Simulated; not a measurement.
# Optical spectrum of SnO (model structure), level by level, part 2 of 2

Aim: to see which settings the spectrum of SnO (model structure) depends on, and what each costs. The structure is a model built here, which may or may not match a known phase.

DFT, PBE, plane-wave PAW, default files, scalar-relativistic, independent-particle optical response without local fields.

So far. Step 4 (Line width, 0.3 eV): The static polarisability hardly moves (1.802 to 1.806 Å), the least direct gap stays at 2.82 eV, the onset goes from 2.99 to 2.82 eV and the strongest peak goes from 6.61 to 6.79 eV, at about the same cost. Step 5 (Scissors of 0.8 eV): The static polarisability goes from 1.80 to 1.57 Å, the least direct gap goes from 2.82 to 3.62 eV, the onset goes from 2.99 to 3.78 eV and the strongest peak goes from 6.61 to 7.41 eV, at about the same cost.

### Step 7. Spin-orbit coupling

Spin-orbit coupling splits p, d and f bands, most on heavy atoms, and doubles the states to solve for.

This step: DFT, PBE, plane-wave PAW, default files, with spin-orbit coupling, independent-particle optical response without local fields.

File input.yaml:

```yaml
crystal:
  lattice:
    - [5.0151850966, 0.0, 0.0]
    - [0.0, 3.3669835417, 0.0]
    - [0.0, 0.0, 17.34]
  atoms:
    - { symbol: Sn, position: [-0.1226759027, 0.0, 0.5673655203] }
    - { symbol: Sn, position: [0.3773240973, 0.5, 0.4326344797] }
    - { symbol: O, position: [0.2217759027, 0.0, 0.4963726039] }
    - { symbol: O, position: [0.7217759027, 0.5, 0.5036273961] }
kpoints:
  mp_grid: { grid: [6, 8, 1] }
scf:
  occupations: { method: fixed }
hamiltonian:
  xc: pbe
  pseudopotentials: { kind: paw_fr }
magnetization:
  noncollinear: true
  spin_orbit: true
output:
  optics:
    e_range: [0, 12]
    de: 0.05
    sigma: 0.05
    nscf_kmesh: { grid: [10, 14, 1] }
    bands: { spectra_wanted_up_to: 12 }
```

On the command line:

```bash
$ dft run input.yaml --threads 4 --pin off --max-ram 8192MiB --backend cpu --events-out ev --progress --plain --runs-dir out
```

Numbers of over 12 decimals in the logs are rounded to 6 here.

What it wrote:

```text
[...]
Crystal: 4 atoms, lattice volume = 292.804 Å³
Basis set: ecut = 420 eV, 5739 PW (Γ)
Bands: 48, of which v1, the nominal top of the filled ones, is band 40 counted from 1 (39 counted from 0)
[...]
k-points: 20 of 48 (time reversal used)
[...]
SCF 1 converged in 11 iterations: F = -13187.405986 eV  dr2 = 5.74e-12
[...]
SCF converged after 11 iterations
Magnetization: |M| = 0.0000 μB,  M = (+0.0000, +0.0000, +0.0000) μB
[...]
Free energy (F): -13187.405986 eV
[...]
Fermi energy:    -1.869022 eV
[...]
(head of the table of spectra)
# eps_inf(xx yy zz) = 2.312672 2.730674 2.126688
# eps_inf_bands = all
# eps_inf_summed_bands(xx yy zz) = 2.251579 2.669711 2.060270
# eps_inf_completed(xx yy zz) = 2.312672 2.730674 2.126688
# k_sum = mesh_cells
# eps2_relative_error = 0.0018
# eps_inf_relative_error = 0.0040
# f_sum_n_eff(xx yy zz) = 15.053937 15.244257 14.427179 of n_electrons = 40.000000
# f_sum_n_eff_momentum_only(xx yy zz) = 12.888570 13.039979 12.493173
# n_bands = 118
# n_bands_set_by = photon_energy
# valid_up_to_ev = 16.097829
# evaluated_top_ev = 40.100000
# all_electron_strengths = true
# band_completion = completed
# lanczos_steps = 10
# wanted_up_to_ev = 12.000000
# change_inside_cells = 0.0009 (estimated)
```

The job ended after 10 min (4 threads of Arm Neoverse V1, shared host; peak memory 3.9 GiB).

Read-outs, printed or worked out from the files:

| Quantity | Value |
| --- | --- |
| static polarisability along x | 1.811 Å |
| onset (0.5 % absorbance, or the direct gap if higher) | 2.877 eV |
| strongest absorbance peak | 6.657 eV |
| peak absorbance | 11.09 % |
| least direct gap on the mesh | 2.702 eV |
| bands summed | 118 |
| spectra valid up to | 16.10 eV |
| program's estimate of the k-sum error in Im epsilon | 0.18 % |
| electrons in the f-sum | 15.05 |

The absorbance of the free sheet, E ∥ x has structure finer than the step of the table below, so its rows give means over 0.25 eV, whole bins alone (the curve runs from 0 to 12 eV). Peaks (eV: height): base run 4.350: 10.3, 4.900: 6.73, 6.600: 11.4, 8.750: 7.58, 10.700: 7.13; spin-orbit coupling 4.300: 10.3, 4.900: 6.80, 6.650: 11.1, 8.650: 7.38, 10.750: 6.77.

The runs together, line E ∥ x. Absorbance of the free sheet, E ∥ x against photon energy; means over each step:

```csv
photon energy (eV),base run (%),spin-orbit coupling (%)
2.50,0,1.1e-4
2.75,2.3e-5,0.116
3.00,1.20,1.54
3.25,5.22,5.33
3.50,7.21,7.00
3.75,6.59,6.73
4.00,6.66,6.57
4.25,8.74,9.01
4.50,6.61,6.41
4.75,6.18,5.63
5.00,6.33,6.51
5.25,6.43,6.39
5.50,6.03,6.15
5.75,5.55,5.53
6.00,4.36,4.39
6.25,3.85,4.03
6.50,7.25,7.13
6.75,9.46,9.57
7.00,8.54,8.31
7.25,6.06,5.85
7.50,4.43,4.52
7.75,2.40,2.46
8.00,2.45,2.51
8.25,2.82,2.82
8.50,3.80,4.09
8.75,7.17,7.02
9.00,5.93,5.71
9.25,4.49,4.58
9.50,4.42,4.43
9.75,4.32,4.30
10.00,5.08,5.02
10.25,5.58,5.51
10.50,5.61,5.68
10.75,6.56,6.39
11.00,5.60,5.57
11.25,5.43,5.38
11.50,5.29,5.35
11.75,5.22,5.19
```

The static polarisability goes from 1.80 to 1.81 Å, the least direct gap goes from 2.82 to 2.70 eV, the onset goes from 2.99 to 2.88 eV and the strongest peak goes from 6.61 to 6.66 eV, at 8.2 times the base run's time.

### Step 8. Uniaxial strain, x +2.0 %

Deforming the cell changes overlaps and with them gaps and oscillator strengths.

This step: DFT, PBE, plane-wave PAW, default files, scalar-relativistic, independent-particle optical response without local fields.

input.yaml, the sections that differ from step 7:

```yaml
crystal:
  lattice:
    - [5.1154887985, 0.0, 0.0]
    - [0.0, 3.3669835417, 0.0]
    - [0.0, 0.0, 17.34]
  atoms:
    - { symbol: Sn, position: [-0.1226759027, 0.0, 0.5673655203] }
    - { symbol: Sn, position: [0.3773240973, 0.5, 0.4326344797] }
    - { symbol: O, position: [0.2217759027, 0.0, 0.4963726039] }
    - { symbol: O, position: [0.7217759027, 0.5, 0.5036273961] }
kpoints:
  mp_grid: { grid: [5, 8, 1] }
hamiltonian:
  xc: pbe
  pseudopotentials: { kind: paw }
# scf, output: as in step 7
# magnetization: removed
```

What it wrote:

```text
[...]
Crystal: 4 atoms, lattice volume = 298.660 Å³
Basis set: ecut = 420 eV, 5843 PW (Γ)
Bands: 24, of which v1, the nominal top of the filled ones, is band 20 counted from 1 (19 counted from 0)
[...]
k-points: 15 of 40 (time reversal used)
[...]
SCF 1 converged in 9 iterations: F = -13183.136848 eV  dr2 = 5.55e-12
[...]
SCF converged after 9 iterations
Free energy (F): -13183.136848 eV
[...]
Fermi energy:    -1.920132 eV
[...]
(head of the table of spectra)
# eps_inf(xx yy zz) = 2.306389 2.716594 2.123117
# eps_inf_bands = all
# eps_inf_summed_bands(xx yy zz) = 2.246936 2.657188 2.058348
# eps_inf_completed(xx yy zz) = 2.306389 2.716594 2.123117
# k_sum = mesh_cells
# eps2_relative_error = 0.0007
# eps_inf_relative_error = 0.0040
# f_sum_n_eff(xx yy zz) = 15.086662 15.279497 14.461317 of n_electrons = 40.000000
# f_sum_n_eff_momentum_only(xx yy zz) = 12.932041 13.079514 12.522462
# n_bands = 60
# n_bands_set_by = photon_energy
# valid_up_to_ev = 16.050885
# evaluated_top_ev = 39.600000
# all_electron_strengths = true
# band_completion = completed
# lanczos_steps = 10
# wanted_up_to_ev = 12.000000
# change_inside_cells = 0.0009 (estimated)
```

It took 76 s on 4 threads; peak memory 1.4 GiB; 5 min of CPU time.

Read-outs, printed or worked out from the files:

```
static polarisability along x                         : 1.803 Å
onset (0.5 % absorbance, or the direct gap if higher) : 2.969 eV
strongest absorbance peak                             : 6.528 eV
peak absorbance                                       : 11.06 %
least direct gap on the mesh                          : 2.806 eV
bands summed                                          : 60
spectra valid up to                                   : 16.05 eV
program's estimate of the k-sum error in Im epsilon   : 0.07 %
electrons in the f-sum                                : 15.09
```

The atoms keep their fractional positions in the strained cell; they aren't relaxed.

The absorbance of the free sheet, E ∥ x has structure finer than the step of the table below, so its rows give means over 0.25 eV, whole bins alone (the curve runs from 0 to 12 eV). Peaks (eV: height): base run 4.350: 10.3, 4.900: 6.73, 6.600: 11.4, 8.750: 7.58, 10.700: 7.13; uniaxial strain, x +2.0 % 4.300: 10.4, 6.550: 11.0, 8.650: 7.64, 10.600: 6.78.

The runs together, line E ∥ x. Table of absorbance of the free sheet, E ∥ x by photon energy; means over each step:

```csv
photon energy (eV),base run (%),"uniaxial strain, x +2.0 % (%)"
2.75,2.3e-5,1.1e-4
3.00,1.20,1.41
3.25,5.22,5.63
3.50,7.21,7.06
3.75,6.59,6.48
4.00,6.66,6.68
4.25,8.74,9.09
4.50,6.61,6.82
4.75,6.18,5.97
5.00,6.33,6.05
5.25,6.43,5.94
5.50,6.03,5.89
5.75,5.55,5.38
6.00,4.36,4.03
6.25,3.85,4.21
6.50,7.25,9.30
6.75,9.46,9.05
7.00,8.54,8.13
7.25,6.06,5.55
7.50,4.43,3.49
7.75,2.40,2.14
8.00,2.45,2.43
8.25,2.82,3.25
8.50,3.80,4.43
8.75,7.17,7.11
9.00,5.93,5.36
9.25,4.49,4.35
9.50,4.42,4.42
9.75,4.32,4.63
10.00,5.08,5.41
10.25,5.58,5.49
10.50,5.61,6.29
10.75,6.56,5.88
11.00,5.60,5.37
11.25,5.43,5.10
11.50,5.29,5.19
11.75,5.22,5.62
```

The static polarisability stays at 1.80 Å, the least direct gap goes from 2.82 to 2.81 eV, the onset goes from 2.99 to 2.97 eV and the strongest peak goes from 6.61 to 6.53 eV, at about the same cost.

### Step 9. Cost and result

Missteps, static runs and runs along another axis are left out of this table.

Times are for 4 threads of Arm Neoverse V1, shared host. The series side by side:

```csv
no.,run,static polarisability along x (Å),least direct gap on the mesh (eV),"onset (0.5 % absorbance, or the direct gap if higher) (eV)",strongest absorbance peak (eV),time,memory (GiB)
1,spectrum,1.802,2.819,2.986,6.612,74 s,1.4
2,"line width, 0.3 eV",1.806,2.819,2.819,6.795,76 s,1.4
3,scissors of 0.8 eV,1.570,3.619,3.778,7.411,68 s,1.4
4,spin-orbit coupling,1.811,2.702,2.877,6.657,10 min,3.9
5,"uniaxial strain, x +2.0 %",1.803,2.806,2.969,6.528,76 s,1.4
```

### Step 10. Outcome

```yaml
static_polarisability_along_x: 1.80 Å
onset_0p5_absorbance_or_the_direct_gap_if_higher: 2.99 eV
strongest_absorbance_peak: 6.61 eV
peak_absorbance: 11.4 %
```

What this shows: The static polarisability, missteps apart, moves most in “scissors of 0.8 eV” (-13 %). It changes by under 1 % in “spin-orbit coupling”, “line width, 0.3 eV” and “uniaxial strain, x +2.0 %”. In the base run the highest peak of the absorbance is 11.4 % of normally incident light, at 6.61 eV (E ∥ x, up to 12 eV). Across the runs of step 9 the static polarisability along x runs from 1.57 Å (scissors of 0.8 eV) to 1.81 Å (spin-orbit coupling), while the wall time spans a factor of 8.9. Excitons and phonon-assisted transitions are missing, and so are local fields; PBE gaps are as a rule too small, which pulls the onset down and the polarisability up. In the base run ε includes the program's bounded estimate of what the bands above those summed add. Spin-orbit coupling is left out of the base run although heavy atoms are present. In the base run the cell is 17.3 Å high, and the in-plane polarisability is (ε − 1) times that height over 4π; a run in another cell uses its own height.

[Logs are printed without paths, hosts, clocks, repeated set-up lines and the standing remarks that a program may print on its own settings, such as how far it seeks lower states.]

[Hosts, paths, dates, database ids (printed as entryN), source tags and the programs' standing remarks are cut or masked in the printed files.]
